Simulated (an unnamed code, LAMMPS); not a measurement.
**What do other settings change for amorphous trans-polyacetylene (as short chains C16H20) at 250 K (72 atoms)?**

Density of this cell: 1.08 g/cm³. The cell holds 72 atoms: 32 C and 40 H. Cell: a = 8.686 Å, b = 8.686 Å, c = 8.686 Å, α = 90.0°, β = 90.0°, γ = 90.0°. 2 trans-polyacetylene chains of 7 units with methyl end groups placed at random, at 1.08 g/cm³; overlaps pushed apart, then 20 ps at 800 K with MMFF94 bonds, angles, torsions, charges and radii (Halgren, J. Comput. Chem. 17, 490 (1996)) in harmonic and 12-6 forms. Snapshot after 30 ps at 250 K and fixed volume.

Geometry: as in the input.

Reference run: Kohn-Sham DFT, PBE+D3(BJ), PAW (set soft_2), plane waves (unnamed code), cutoff 420 eV, k-mesh 2×2×2, gaussian smearing of 0.05 eV.

* r.m.s. force component: 0.8057 eV/Å
* pressure: 6.052 GPa
* gap (highest filled to lowest empty level): 1.39 eV
* SCF cycles: 9
* time: 4.3 min on 4 threads of Arm Neoverse V2, shared host

Variants, in no order:
A. Γ point alone
B. cutoff 300 eV
C. k-mesh 3×3×3
D. scf.occupations.method = "tetrahedron", scf.occupations.width removed and total_charge = -1
E. support functions low

**Question.** Rank the variants by how far their forces lie from the reference's, least first.

C, E, A, B, D.

```csv
variant,"Δ force, r.m.s. (meV/Å)",share of r.m.s. force (%)
C. k-mesh 3×3×3,1.13,0.140
E. support functions low,5.32,0.660
A. Γ point alone,39.7,4.92
B. cutoff 300 eV,67.8,8.41
"D. scf.occupations.method = "tetrahedron", scf.occupations.width removed and total_charge = -1",168,20.8
```

[Logs are printed without paths, hosts, clocks, repeated set-up lines and the standing remarks that a program may print on its own settings, such as how far it seeks lower states.]

[Hosts, paths, dates, database ids (printed as entryN), source tags and the programs' standing remarks are cut or masked in the printed files.]

[The MMFF94 radii named for the starting cell were scaled by 0.96; in molecules described by MMFF94, hydrogen bound to N, O or S took a small fixed 12-6 site in their place.]
